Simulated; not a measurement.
## The complex V_Al-V_O in Al2O3 (R-3c) at charge +1

Wanted: the geometry of V_Al-V_O at charge +1 in Al2O3 (R-3c), and the states that it brings. We take a cell of 80 host atoms with 1 Al and 1 O taken out.

Method: plane-wave PAW DFT, PBEsol; relaxation and single points of a defect supercell at fixed charge in a uniform background.

## 1. The starting structure

The cell holds 78 atoms: 31 Al and 47 O. Cell: a = 10.278 Å, b = 10.278 Å, c = 10.278 Å, α = 55.3°, β = 55.3°, γ = 55.3°. It derives from Al2O3 (space group R-3c). Nearest the centre at fractional (0.526, 0.352, 0.449): O17 at 2.13 Å, O46 at 2.19 Å, Al51 at 2.24 Å, O19 at 2.24 Å, O25 at 2.24 Å, Al40 at 2.47 Å, Al52 at 2.69 Å, O15 at 2.75 Å. The cell carries charge +1.

Known beforehand: the electronic dielectric constant, (3.29, 3.29, 3.26), and the static one, (9.66, 9.66, 11.75), from a response run on this crystal (DFPT, PBEsol) at that run's own cell.

The cell's shortest repeat is 9.5 Å.

## 2. Relaxing the atoms, PBEsol

Each atom starts 0.05 Å or so off its site in a random direction. Forces are taken at one point at (¼, ¼, ¼). The cell holds 1 electron fewer than the neutral one, with a uniform background that keeps it neutral on the whole.

The input, qp1.relax/input.yaml:

```yaml
crystal:
  lattice:
    - [4.77330533, 2.75586912, 8.67524507]
    - [-4.77330533, 2.75586912, 8.67524507]
    - [0.0, -5.51173823, 8.67524507]
  atoms:
    - { symbol: Al, position: [0.3239766, 0.3239766, 0.3239766] }
    - { symbol: Al, position: [0.0739766, 0.0739766, 0.0739766] }
    - { symbol: Al, position: [0.1760234, 0.1760234, 0.1760234] }
    - { symbol: O, position: [0.22208415, 0.02791585, 0.375] }
    - { symbol: O, position: [0.47208415, 0.125, 0.27791585] }
    - { symbol: O, position: [0.02791585, 0.375, 0.22208415] }
    - { symbol: O, position: [0.375, 0.22208415, 0.02791585] }
    - { symbol: O, position: [0.125, 0.27791585, 0.47208415] }
    - { symbol: O, position: [0.27791585, 0.47208415, 0.125] }
    - { symbol: Al, position: [0.3239766, 0.3239766, 0.8239766] }
    - { symbol: Al, position: [0.4260234, 0.4260234, 0.9260234] }
    - { symbol: Al, position: [0.0739766, 0.0739766, 0.5739766] }
    - { symbol: Al, position: [0.1760234, 0.1760234, 0.6760234] }
    - { symbol: O, position: [0.22208415, 0.02791585, 0.875] }
    - { symbol: O, position: [0.47208415, 0.125, 0.77791585] }
    - { symbol: O, position: [0.02791585, 0.375, 0.72208415] }
    - { symbol: O, position: [0.375, 0.22208415, 0.52791585] }
    - { symbol: O, position: [0.125, 0.27791585, 0.97208415] }
    - { symbol: O, position: [0.27791585, 0.47208415, 0.625] }
    - { symbol: Al, position: [0.3239766, 0.8239766, 0.3239766] }
    - { symbol: Al, position: [0.4260234, 0.9260234, 0.4260234] }
    - { symbol: Al, position: [0.0739766, 0.5739766, 0.0739766] }
    - { symbol: Al, position: [0.1760234, 0.6760234, 0.1760234] }
    - { symbol: O, position: [0.22208415, 0.52791585, 0.375] }
    - { symbol: O, position: [0.47208415, 0.625, 0.27791585] }
    - { symbol: O, position: [0.02791585, 0.875, 0.22208415] }
    - { symbol: O, position: [0.375, 0.72208415, 0.02791585] }
    - { symbol: O, position: [0.125, 0.77791585, 0.47208415] }
    - { symbol: O, position: [0.27791585, 0.97208415, 0.125] }
    - { symbol: Al, position: [0.3239766, 0.8239766, 0.8239766] }
    - { symbol: Al, position: [0.4260234, 0.9260234, 0.9260234] }
    - { symbol: Al, position: [0.0739766, 0.5739766, 0.5739766] }
    - { symbol: Al, position: [0.1760234, 0.6760234, 0.6760234] }
    - { symbol: O, position: [0.22208415, 0.52791585, 0.875] }
    - { symbol: O, position: [0.47208415, 0.625, 0.77791585] }
    - { symbol: O, position: [0.02791585, 0.875, 0.72208415] }
    - { symbol: O, position: [0.375, 0.72208415, 0.52791585] }
    - { symbol: O, position: [0.125, 0.77791585, 0.97208415] }
    - { symbol: O, position: [0.27791585, 0.97208415, 0.625] }
    - { symbol: Al, position: [0.8239766, 0.3239766, 0.3239766] }
    - { symbol: Al, position: [0.9260234, 0.4260234, 0.4260234] }
    - { symbol: Al, position: [0.5739766, 0.0739766, 0.0739766] }
    - { symbol: Al, position: [0.6760234, 0.1760234, 0.1760234] }
    - { symbol: O, position: [0.72208415, 0.02791585, 0.375] }
    - { symbol: O, position: [0.97208415, 0.125, 0.27791585] }
    - { symbol: O, position: [0.52791585, 0.375, 0.22208415] }
    - { symbol: O, position: [0.875, 0.22208415, 0.02791585] }
    - { symbol: O, position: [0.77791585, 0.47208415, 0.125] }
    - { symbol: Al, position: [0.8239766, 0.3239766, 0.8239766] }
    - { symbol: Al, position: [0.9260234, 0.4260234, 0.9260234] }
    - { symbol: Al, position: [0.5739766, 0.0739766, 0.5739766] }
    - { symbol: Al, position: [0.6760234, 0.1760234, 0.6760234] }
    - { symbol: O, position: [0.72208415, 0.02791585, 0.875] }
    - { symbol: O, position: [0.97208415, 0.125, 0.77791585] }
    - { symbol: O, position: [0.52791585, 0.375, 0.72208415] }
    - { symbol: O, position: [0.875, 0.22208415, 0.52791585] }
    - { symbol: O, position: [0.625, 0.27791585, 0.97208415] }
    - { symbol: O, position: [0.77791585, 0.47208415, 0.625] }
    - { symbol: Al, position: [0.8239766, 0.8239766, 0.3239766] }
    - { symbol: Al, position: [0.9260234, 0.9260234, 0.4260234] }
    - { symbol: Al, position: [0.5739766, 0.5739766, 0.0739766] }
    - { symbol: Al, position: [0.6760234, 0.6760234, 0.1760234] }
    - { symbol: O, position: [0.72208415, 0.52791585, 0.375] }
    - { symbol: O, position: [0.97208415, 0.625, 0.27791585] }
    - { symbol: O, position: [0.52791585, 0.875, 0.22208415] }
    - { symbol: O, position: [0.875, 0.72208415, 0.02791585] }
    - { symbol: O, position: [0.625, 0.77791585, 0.47208415] }
    - { symbol: O, position: [0.77791585, 0.97208415, 0.125] }
    - { symbol: Al, position: [0.8239766, 0.8239766, 0.8239766] }
    - { symbol: Al, position: [0.9260234, 0.9260234, 0.9260234] }
    - { symbol: Al, position: [0.5739766, 0.5739766, 0.5739766] }
    - { symbol: Al, position: [0.6760234, 0.6760234, 0.6760234] }
    - { symbol: O, position: [0.72208415, 0.52791585, 0.875] }
    - { symbol: O, position: [0.97208415, 0.625, 0.77791585] }
    - { symbol: O, position: [0.52791585, 0.875, 0.72208415] }
    - { symbol: O, position: [0.875, 0.72208415, 0.52791585] }
    - { symbol: O, position: [0.625, 0.77791585, 0.97208415] }
    - { symbol: O, position: [0.77791585, 0.97208415, 0.625] }
  host:
    repeats: [2, 2, 2]
    atoms:
      - { symbol: Al, position: [0.6479532, 0.6479532, 0.6479532] }
      - { symbol: Al, position: [0.8520468, 0.8520468, 0.8520468] }
      # ... 8 more atoms of the perfect host
total_charge: 1
basis:
  ecutwfc: 420
  xc_grid: 2
hamiltonian:
  xc: pbesol
  pseudopotentials: { kind: paw, paw: { folder: soft_1 }, xc_functional: pbe }
kpoints:
  mp_grid: { grid: [1, 1, 1], shift: [0.25, 0.25, 0.25] }
scf:
  occupations: { method: fixed }
  max_iter: 80
output:
  forces: true
  charged_corrections:
    epsilon: [3.29, 3.29, 3.26]
    static_epsilon: [9.66, 9.66, 11.75]
    defect_position: [0.525512, 0.35197, 0.449054]
relax:
  f_tol: 0.02
  max_steps: 80
  random_displacement: { amplitude: 0.05, seed: 6140 }
checkpoint:
  write: "../qp1.relax.run"
  compress: false
  write_wavefunctions: true
  write_every: 100000
```

Command:

```console
dft run input.yaml --threads 4 --pin off --max-ram 7536MiB --backend cpu --events-out ev --progress --plain --runs-dir out
```

Numbers of over 12 decimals in the logs are rounded to 6 here.

What it wrote:

```text
[... repeated set-up lines and file paths are left out, and long positions are rounded to six places ...]
Engine: dft, aarch64-unknown-linux-gnu
Pseudopotentials: kind: paw
Pseudopotential: Al, paw, valence charge 3, recommended cutoff 420 eV (normal), soft_1/Al.paw
Pseudopotential: O, paw, valence charge 6, recommended cutoff 420 eV (normal), soft_1/O.paw
Functional definition: PBEsol
  exchange = pbesol_x
  correlation = pbesol_c
Crystal: 78 atoms, lattice volume = 684.717 Å³
Basis set: ecut = 420 eV, 13355 PW (Γ), exchange–correlation on 144×144×144 points (8 copies of the dense FFT grid, shifted against one another)
Bands: 265, of which v1, the nominal top of the filled ones, is band 187 counted from 1 (186 counted from 0)
Symmetry: 1 space group operations
k-points: 1
Non-local potential: Al, projectors of the file, l = 0: 2, l = 1: 2, l = 2: 1
Non-local potential: O, projectors of the file, l = 0: 2, l = 1: 2, l = 2: 1
PAW form: soft (Blöchl's): semilocal exchange-correlation on the pseudo side does not see the compensation charge
PAW frozen core: Al, regenerated for the run's functional, and the local potential with it (the file was generated under x = pbe(κ = 0.804, μ = 0.219515), c = pbe(β = 0.066725))
PAW frozen core: O, regenerated for the run's functional, and the local potential with it (the file was generated under x = pbe(κ = 0.804, μ = 0.219515), c = pbe(β = 0.066725))
PAW one-centre angular grid: Al, 110 points (default); XC on 64 Gauss nodes
PAW one-centre angular grid: O, 110 points (default); XC on 64 Gauss nodes
Initial density: superposition of atomic densities (chi_scale 0.1, normalization cell, long waves kept (reshape's long-wave potential 0.18 eV rms))
Initial wavefunctions: pseudopotential atomic-orbital guess
Functional: x = pbesol(κ = 0.804, μ = 0.123457), c = pbesol(β = 0.046)
SCF iter   1: F=—  HF=-42767.569627 eV  |F-HF|=—  |Δ(HF+E_count)|=         —  Δρ=1.25e-1  dr2=1.07e2  ethr=3.10e-3  ⟨swp⟩=5.0  Hψ=797  notcnv=0  defer=76
preconditioner: auto → Resta (q_TF=auto, 2.467 Å⁻¹)  ε∞=3.3  [insulator: Δε(μ)=0.205 eV  Ē_g=18.040 eV  n_scr=174 (ndim 8)  ℏωp=27.4 eV  f_vac=0.000  ε∞_Penn≈3.3]
SCF iter   2: F=—  HF=-42743.353253 eV  |F-HF|=—  |Δ(HF+E_count)|=    2.42e1  Δρ=6.56e-2  dr2=2.65e1  ethr=3.10e-3  ⟨swp⟩=3.0  Hψ=467  notcnv=0  defer=76
SCF iter   3: F=—  HF=-42742.070948 eV  |F-HF|=—  |Δ(HF+E_count)|=    1.28e0  Δρ=5.54e-2  dr2=2.00e1  ethr=3.10e-3  ⟨swp⟩=3.0  Hψ=470  notcnv=0  defer=76
SCF iter   4: F=—  HF=-42739.800031 eV  |F-HF|=—  |Δ(HF+E_count)|=    2.27e0  Δρ=4.24e-2  dr2=1.43e1  ethr=3.10e-3  ⟨swp⟩=2.0  Hψ=339  notcnv=0  defer=76
SCF iter   5: F=—  HF=-42739.340444 eV  |F-HF|=—  |Δ(HF+E_count)|=   4.60e-1  Δρ=4.32e-2  dr2=1.38e1  ethr=3.10e-3  ⟨swp⟩=3.0  Hψ=418  notcnv=0  defer=76
SCF iter   6: F=—  HF=-42739.286646 eV  |F-HF|=—  |Δ(HF+E_count)|=   5.38e-2  Δρ=3.21e-2  dr2=9.12e0  ethr=3.10e-3  ⟨swp⟩=2.0  Hψ=196  notcnv=0  defer=73
SCF iter   7: F=—  HF=-42738.551516 eV  |F-HF|=—  |Δ(HF+E_count)|=   7.35e-1  Δρ=2.46e-2  dr2=5.59e0  ethr=2.44e-3  ⟨swp⟩=2.0  Hψ=274  notcnv=0  defer=73
SCF iter   8: F=—  HF=-42738.577507 eV  |F-HF|=—  |Δ(HF+E_count)|=   2.60e-2  Δρ=2.51e-2  dr2=5.28e0  ethr=1.49e-3  ⟨swp⟩=2.0  Hψ=194  notcnv=0  defer=73
SCF iter   9: F=—  HF=-42738.702884 eV  |F-HF|=—  |Δ(HF+E_count)|=   1.25e-1  Δρ=3.37e-2  dr2=9.51e0  ethr=1.41e-3  ⟨swp⟩=1.0  Hψ=273  notcnv=0  defer=73
SCF iter  10: F=—  HF=-42738.294715 eV  |F-HF|=—  |Δ(HF+E_count)|=   4.08e-1  Δρ=1.92e-2  dr2=3.36e0  ethr=1.41e-3  ⟨swp⟩=2.0  Hψ=193  notcnv=0  defer=73
SCF iter  11: F=—  HF=-42738.348284 eV  |F-HF|=—  |Δ(HF+E_count)|=   5.36e-2  Δρ=2.31e-2  dr2=4.52e0  ethr=8.98e-4  ⟨swp⟩=2.0  Hψ=193  notcnv=0  defer=73
SCF iter  12: F=—  HF=-42738.230975 eV  |F-HF|=—  |Δ(HF+E_count)|=   1.17e-1  Δρ=9.43e-3  dr2=6.92e-1  ethr=8.98e-4  ⟨swp⟩=2.0  Hψ=193  notcnv=0  defer=73
SCF iter  13: F=—  HF=-42738.231846 eV  |F-HF|=—  |Δ(HF+E_count)|=   8.71e-4  Δρ=1.15e-2  dr2=1.22e0  ethr=1.85e-4  ⟨swp⟩=1.0  Hψ=192  notcnv=0  defer=73
SCF iter  14: F=—  HF=-42738.224233 eV  |F-HF|=—  |Δ(HF+E_count)|=   7.61e-3  Δρ=9.49e-3  dr2=7.62e-1  ethr=1.85e-4  ⟨swp⟩=1.0  Hψ=192  notcnv=0  defer=73
SCF iter  15: F=—  HF=-42738.213447 eV  |F-HF|=—  |Δ(HF+E_count)|=   1.08e-2  Δρ=5.64e-3  dr2=2.68e-1  ethr=1.85e-4  ⟨swp⟩=1.0  Hψ=273  notcnv=0  defer=73
SCF iter  16: F=—  HF=-42738.214895 eV  |F-HF|=—  |Δ(HF+E_count)|=   1.45e-3  Δρ=5.37e-3  dr2=2.32e-1  ethr=7.15e-5  ⟨swp⟩=2.0  Hψ=193  notcnv=0  defer=73
SCF iter  17: F=—  HF=-42738.214591 eV  |F-HF|=—  |Δ(HF+E_count)|=   3.04e-4  Δρ=5.92e-3  dr2=2.98e-1  ethr=6.19e-5  ⟨swp⟩=1.0  Hψ=192  notcnv=0  defer=73
SCF iter  18: F=—  HF=-42738.210382 eV  |F-HF|=—  |Δ(HF+E_count)|=   4.21e-3  Δρ=2.32e-3  dr2=4.22e-2  ethr=6.19e-5  ⟨swp⟩=1.0  Hψ=192  notcnv=0  defer=73
SCF iter  19: F=—  HF=-42738.209745 eV  |F-HF|=—  |Δ(HF+E_count)|=   6.37e-4  Δρ=5.46e-4  dr2=2.10e-3  ethr=1.13e-5  ⟨swp⟩=1.0  Hψ=192  notcnv=0  defer=73
SCF iter  20: F=—  HF=-42738.210199 eV  |F-HF|=—  |Δ(HF+E_count)|=   4.54e-4  Δρ=2.08e-4  dr2=3.61e-4  ethr=5.61e-7  ⟨swp⟩=1.0  Hψ=192  notcnv=0  defer=73
SCF iter  21: F=—  HF=-42738.210191 eV  |F-HF|=—  |Δ(HF+E_count)|=   7.79e-6  Δρ=1.33e-4  dr2=1.40e-4  ethr=9.67e-8  ⟨swp⟩=2.0  Hψ=198  notcnv=0  defer=73
SCF iter  22: F=—  HF=-42738.210188 eV  |F-HF|=—  |Δ(HF+E_count)|=   3.18e-6  Δρ=1.25e-4  dr2=1.29e-4  ethr=3.75e-8  ⟨swp⟩=1.0  Hψ=192  notcnv=0  defer=73
SCF iter  23: F=—  HF=-42738.210190 eV  |F-HF|=—  |Δ(HF+E_count)|=   1.60e-6  Δρ=1.49e-4  dr2=1.72e-4  ethr=3.45e-8  ⟨swp⟩=1.0  Hψ=192  notcnv=0  defer=73
SCF iter  24: F=—  HF=-42738.210188 eV  |F-HF|=—  |Δ(HF+E_count)|=   1.59e-6  Δρ=1.13e-4  dr2=9.87e-5  ethr=3.45e-8  ⟨swp⟩=1.0  Hψ=192  notcnv=0  defer=73
SCF iter  25: F=—  HF=-42738.210187 eV  |F-HF|=—  |Δ(HF+E_count)|=   8.79e-7  Δρ=3.70e-5  dr2=1.06e-5  ethr=2.64e-8  ⟨swp⟩=1.0  Hψ=192  notcnv=0  defer=73
SCF iter  26: F=-42738.210186 eV  HF=-42738.210187 eV  |F-HF|=6.48e-7  |Δ(HF+E_count)|=   3.44e-8  Δρ=1.11e-5  dr2=9.30e-7  ethr=2.67e-9  ⟨swp⟩=3.0  Hψ=599  notcnv=0
SCF 1 converged in 26 iterations: F = -42738.210186 eV  dr2 = 9.30e-7
  greatest PAW one-centre occupation: 0.863 electrons in one spin orbital (limit 2), on the O atom at site 24 (counted from 0), in its partial waves of l = 0
relax step   1: F+E_penalty+E_count = -42738.21018638 eV  Δ(F+E_penalty+E_count) = +0.000e0 eV  max|allowed force component| = 4.492e0 eV/Å  Δτ_max = 0.0000 Å  (26 SCF iters, dr2 threshold 1.00e-5 eV, accepted)
[... the SCF cycles and remarks between the steps are left out from here to the last step ...]
relax step   2: F+E_penalty+E_count = -42741.25504554 eV  Δ(F+E_penalty+E_count) = -3.045e0 eV  max|allowed force component| = 2.216e0 eV/Å  Δτ_max = 0.1347 Å  (18 SCF iters, dr2 threshold 1.00e-4 eV, accepted)
relax step   3: F+E_penalty+E_count = -42742.85789488 eV  Δ(F+E_penalty+E_count) = -1.603e0 eV  max|allowed force component| = 5.563e-1 eV/Å  Δτ_max = 0.1734 Å  (16 SCF iters, dr2 threshold 1.00e-4 eV, accepted)
relax step   4: F+E_penalty+E_count = -42742.96048704 eV  Δ(F+E_penalty+E_count) = -1.026e-1 eV  max|allowed force component| = 1.216e-1 eV/Å  Δτ_max = 0.0618 Å  (14 SCF iters, dr2 threshold 1.95e-5 eV, accepted)
relax step   5: F+E_penalty+E_count = -42742.97015101 eV  Δ(F+E_penalty+E_count) = -9.664e-3 eV  max|allowed force component| = 3.501e-2 eV/Å  Δτ_max = 0.0143 Å  (13 SCF iters, dr2 threshold 9.25e-7 eV, accepted)
SCF iter   1: F=—  HF=-42742.970803 eV  |F-HF|=—  |Δ(HF+E_count)|=         —  Δρ=1.51e-3  dr2=2.23e-2  ethr=2.04e-5  ⟨swp⟩=4.0  Hψ=332  notcnv=0  defer=76
SCF iter   2: F=—  HF=-42743.016725 eV  |F-HF|=—  |Δ(HF+E_count)|=   4.59e-2  Δρ=1.38e-2  dr2=1.85e0  ethr=5.96e-6  ⟨swp⟩=3.0  Hψ=420  notcnv=0  defer=76  recentre
SCF iter   3: F=—  HF=-42742.970778 eV  |F-HF|=—  |Δ(HF+E_count)|=   4.59e-2  Δρ=1.31e-3  dr2=1.46e-2  ethr=5.96e-6  ⟨swp⟩=3.0  Hψ=339  notcnv=0  defer=76
SCF iter   4: F=—  HF=-42742.970324 eV  |F-HF|=—  |Δ(HF+E_count)|=   4.55e-4  Δρ=3.57e-4  dr2=1.00e-3  ethr=3.90e-6  ⟨swp⟩=1.0  Hψ=192  notcnv=0  defer=73
SCF iter   5: F=—  HF=-42742.970336 eV  |F-HF|=—  |Δ(HF+E_count)|=   1.19e-5  Δρ=5.07e-4  dr2=2.16e-3  ethr=2.68e-7  ⟨swp⟩=2.0  Hψ=198  notcnv=0  defer=73
SCF iter   6: F=—  HF=-42742.970316 eV  |F-HF|=—  |Δ(HF+E_count)|=   1.97e-5  Δρ=4.76e-4  dr2=2.08e-3  ethr=2.68e-7  ⟨swp⟩=1.0  Hψ=192  notcnv=0  defer=73
SCF iter   7: F=—  HF=-42742.970276 eV  |F-HF|=—  |Δ(HF+E_count)|=   4.02e-5  Δρ=3.54e-4  dr2=1.13e-3  ethr=2.68e-7  ⟨swp⟩=1.0  Hψ=192  notcnv=0  defer=73
SCF iter   8: F=—  HF=-42742.970235 eV  |F-HF|=—  |Δ(HF+E_count)|=   4.10e-5  Δρ=3.83e-5  dr2=7.91e-6  ethr=2.68e-7  ⟨swp⟩=1.0  Hψ=192  notcnv=0  defer=73
SCF iter   9: F=—  HF=-42742.970715 eV  |F-HF|=—  |Δ(HF+E_count)|=   4.80e-4  Δρ=2.28e-5  dr2=3.94e-6  ethr=2.11e-9  ⟨swp⟩=3.0  Hψ=342  notcnv=0  defer=73
SCF iter  10: F=—  HF=-42742.970715 eV  |F-HF|=—  |Δ(HF+E_count)|=   1.44e-7  Δρ=8.37e-6  dr2=4.60e-7  ethr=1.05e-9  ⟨swp⟩=1.0  Hψ=192  notcnv=0  defer=73
SCF iter  11: F=-42742.970715 eV  HF=-42742.970715 eV  |F-HF|=4.66e-8  |Δ(HF+E_count)|=  3.49e-10  Δρ=2.87e-6  dr2=6.65e-8  ethr=2.67e-11  ⟨swp⟩=3.0  Hψ=808  notcnv=0
SCF 6 converged in 11 iterations: F = -42742.970715 eV  dr2 = 6.65e-8
relax step   6: F+E_penalty+E_count = -42742.97071495 eV  Δ(F+E_penalty+E_count) = -5.639e-4 eV  max|allowed force component| = 1.307e-2 eV/Å  Δτ_max = 0.0031 Å  (11 SCF iters, accepted)
NSCF: frozen V_eff on 1 k-points
the band table was solved once a step of the walk had ended and its energy, with any forces and stress, was formed, with the checks that follow a solve (1405 applications of the Hamiltonian). They found nothing against the state; [...]
SCF converged after 11 iterations
Free energy (F): -42742.970715 eV
Harris-Foulkes:  -42742.970715 eV  (|F-HF|=4.66e-8)
Internal energy: -42742.970715 eV  (E = F + TS)
E sigma→0 (E₀):  -42742.970715 eV
Fermi energy:    7.255080 eV
--- Per-component energies (eV) ---
  E_band       = 290.607467
  E_kinetic    = 8865.238724
  E_local      = -16163.715708  (includes V_loc(G=0)·N_el)
  E_nonlocal   = 2765.413120
  E_hartree    = 6133.317828
  E_xc         = -4553.409717
  E_vxc        = -5269.691126  (∫ρ·V_xc dr)
  E_paw        = -21560.887452  (= ΣΔE_a)
  E_vpaw       = -2173.309481  (= ΣTr[D̂ρ^β])
  E_aug_tail   = 0.037086  (compensation charges beyond the density's cutoff)
  E_ewald      = -18231.216440
  E_core_change = 2.251843  (= ΣΔE_core)
  E_smearing   = -0.000000  (= −TS)
  E_closure    = 0.000000  (closes the sum)
  E_deformation_potential = 18.050597  (in the stress; not in F)
  Σ components = -42742.970715   (vs F -42742.970715, Δ=0.00e0)
--- Forces (eV/Å), atoms counted from 1 ---
  atom   1  Al     0.00310993     0.00429702     0.00965917
  atom   2  Al    -0.00246452     0.00168962    -0.00222908
  [... 12 atoms left out ...]
  atom  15  O     -0.00354013     0.00024471     0.00018462
  [... 1 atom left out ...]
  atom  17  O     -0.00441107    -0.00382173     0.00323868
  [... 1 atom left out ...]
  atom  19  O     -0.00330164     0.00282396    -0.00264994
  [... 4 atoms left out ...]
  atom  24  O      0.00103155     0.00149054    -0.00135312
  atom  25  O     -0.00006339     0.00487119     0.00407906
  [... 14 atoms left out ...]
  atom  40  Al     0.00135033     0.00041731    -0.00308362
  [... 5 atoms left out ...]
  atom  46  O      0.00215775     0.00023995     0.00310197
  [... 1 atom left out ...]
  atom  48  O     -0.00207357     0.00205282     0.00155840
  [... 2 atoms left out ...]
  atom  51  Al    -0.00551878     0.00773536    -0.00523876
  atom  52  Al    -0.00323205    -0.00065213     0.00373741
  [... 26 atoms left out ...]
  max |Σ_I F_I| component: 6.91e-5 eV/Å
--- Charged-cell corrections in eV (Makov–Payne, q = +1.000 e, ε = [9.660, 9.660, 11.750]) ---
  F (periodic)     = -42742.970715  (uncorrected; the corrections below are reported, never added to it)
  E_corr1          = +0.228800  (monopole, q²α_M/2ε̄L, of the cell on which ε is isotropic)
  F Makov-Payne    = -42742.741915  (F + E_corr1; no measured alignment; for a localised charge, not one spread in a band: unchecked)
  no potential alignment in this run, which stands beside a crystal: run the host's input off dft write-host-input, and read the two finished runs by dft place-levels (neither reads a slab, a wire or a sheet, whose cell leaves a vacuum)
--- Band table (eV) ---
  k-point 0: bands = ["-11.9452", "-11.4299", "-11.1366", "-10.9901", [... 257 left out ...] "20.0078", "20.0959", "20.1219", "20.1616"]
--- Relaxed structure (6 steps of the walk, 6 accepted, 0 SCFs on fresh bases) ---
  F+E_penalty+E_count = -42742.97071495 eV   max|allowed force component| = 1.307e-2 eV/Å
  atoms:
    - { symbol: Al, position: [0.329265, 0.328527, 0.330332] }
    - { symbol: Al, position: [0.073207, 0.074924, 0.073196] }
    [... 12 atoms left out ...]
    - { symbol: O, position: [0.476363, 0.129997, 0.765581] }
    [... 1 atom left out ...]
    - { symbol: O, position: [0.373191, 0.207453, 0.532713] }
    [... 1 atom left out ...]
    - { symbol: O, position: [0.259761, 0.478139, 0.639333] }
    [... 4 atoms left out ...]
    - { symbol: O, position: [0.205106, 0.531329, 0.372183] }
    - { symbol: O, position: [0.475036, 0.641264, 0.261090] }
    [... 14 atoms left out ...]
    - { symbol: Al, position: [0.849896, 0.332362, 0.304635] }
    [... 5 atoms left out ...]
    - { symbol: O, position: [0.531118, 0.370323, 0.213167] }
    [... 1 atom left out ...]
    - { symbol: O, position: [0.778821, 0.468605, 0.126934] }
    [... 2 atoms left out ...]
    - { symbol: Al, position: [0.561057, 0.061956, 0.582473] }
    - { symbol: Al, position: [0.679314, 0.166446, 0.694073] }
    [... 26 atoms left out ...]
```

It took 59 s on 4 threads of Arm Neoverse V2, shared host; peak memory 1.4 GiB; 3.7 min of CPU time.

Relaxation path:

| step | energy less that of the first step (eV) | largest force component (eV/Å) |
| --- | --- | --- |
| 1 | 0.0000 | 4.4920 |
| 2 | -3.0449 | 2.2156 |
| 3 | -4.6477 | 0.5563 |
| 4 | -4.7503 | 0.1216 |
| 5 | -4.7600 | 0.0350 |
| 6 | -4.7605 | 0.0131 |

The atoms that moved most (Å, from the sites as typed, ahead of the random displacement, the mean shift of all atoms taken out):

```
atom      dx      dy      dz  length
Al40   0.083   0.205   0.135   0.259
Al51  -0.005  -0.112  -0.138   0.178
 O24  -0.098  -0.018  -0.137   0.170
Al52   0.061  -0.113   0.107   0.167
 O25  -0.064   0.149   0.026   0.164
 O19  -0.116  -0.109   0.024   0.161
 Al1   0.003  -0.005   0.145   0.146
 O17   0.060  -0.068  -0.096   0.132
```

The largest force component ends at 0.0131 eV/Å, within the tolerance of 0.02 eV/Å. The energy fell by 4.76 eV, counted from the randomly displaced start.

Neighbours of the ideal centre at the end:

```csv
atom,distance (Å)
O17,2.249
O46,2.291
Al51,2.363
O25,2.386
O19,2.397
O15,2.654
Al40,2.703
Al52,2.849
O55,2.860
O48,2.900
```

(Continued in part 2 of 2.)

[Logs are printed without paths, hosts, clocks, repeated set-up lines and the standing remarks that a program may print on its own settings, such as how far it seeks lower states.]

[Hosts, paths, dates, database ids (printed as entryN), source tags and the programs' standing remarks are cut or masked in the printed files.]

[A defect's name tells the site on which it was built; relaxed atoms can leave that site.]

[For some hosts the program warned that the k-mesh of the response run may be too coarse for force constants and the static dielectric constant; such warnings are not shown here.]
